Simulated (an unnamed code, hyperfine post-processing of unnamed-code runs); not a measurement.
# Ni(OH)2: isotropic lines and sites in a paramagnetic 1H spectrum

Calculated values: DFT, PBEsol+U, plane-wave PAW, default files (PAW set soft_2), collinear spin, scalar-relativistic (unnamed code), contact and point-dipole shifts scaled to 340 K with Θ = 0 K (a pure Curie law); spin-only moments, above the ordering temperature.

```xyz
10
Lattice="3.1268 0.0000 0.0000 -3.1268 5.4158 0.0000 0.0000 0.0000 4.6060" Properties=species:S:1:pos:R:3 pbc="T T T"
Ni    0.0000    0.0000    0.0000
Ni   -1.5634    2.7079    0.0000
O     1.5634    0.9026    3.5920
O     0.0000    3.6105    3.5920
O     0.0000    1.8053    1.0140
O    -1.5634    4.5131    1.0140
H     1.5634    0.9026    2.6160
H     0.0000    3.6105    2.6160
H     0.0000    1.8053    1.9900
H    -1.5634    4.5132    1.9900
```

1H MAS at 9.4 T (400.2 MHz), 20 kHz, 340 K; contact and dipolar shift alone, no orbital or quadrupolar part; lines under 1.5 % of the strongest are left out. Lines of the NMR spectrum (strongest = 100):

```tsv
position (ppm)	intensity
-465.2	3.6
-415.3	11
-365.3	37
-315.3	89
-265.3	100
-215.4	72
-165.4	51
-115.4	20
-65.5	27
-15.5	38
34.5	39
84.5	26
134.4	18
184.4	34
234.4	27
284.3	15
334.3	30
384.3	20
434.3	25
484.2	15
534.2	19
584.2	23
634.1	24
684.1	20
734.1	13
784.1	7.4
834.0	3.6
884.0	1.5
```

Q: Find the isotropic shifts among the lines and assign them to the H sites.

Sidebands are spaced by 50 ppm (the spinning rate over the resonance of 400.2 MHz). An isotropic line need not be the tallest: it is the area-weighted centre of its own family of sidebands, and the one that stays put when the rate is changed. Isotropic shifts: 34 ppm for atom 7 and the 3 atoms equivalent to it (3 Ni through links of 119° (3)), reduced anisotropy 768 ppm.

Measured cost: 14 s on 4 threads of Arm Neoverse V2, shared host (unnamed code, SCF and fields at the nuclei, PBEsol+U, spin-polarised, NiH2O2, 10 atoms, k-mesh 8×8×5, cutoff 420 eV).

[Logs are printed without paths, hosts, clocks, repeated set-up lines and the standing remarks that a program may print on its own settings, such as how far it seeks lower states.]

[Hosts, paths, dates, database ids (printed as entryN), source tags and the programs' standing remarks are cut or masked in the printed files.]
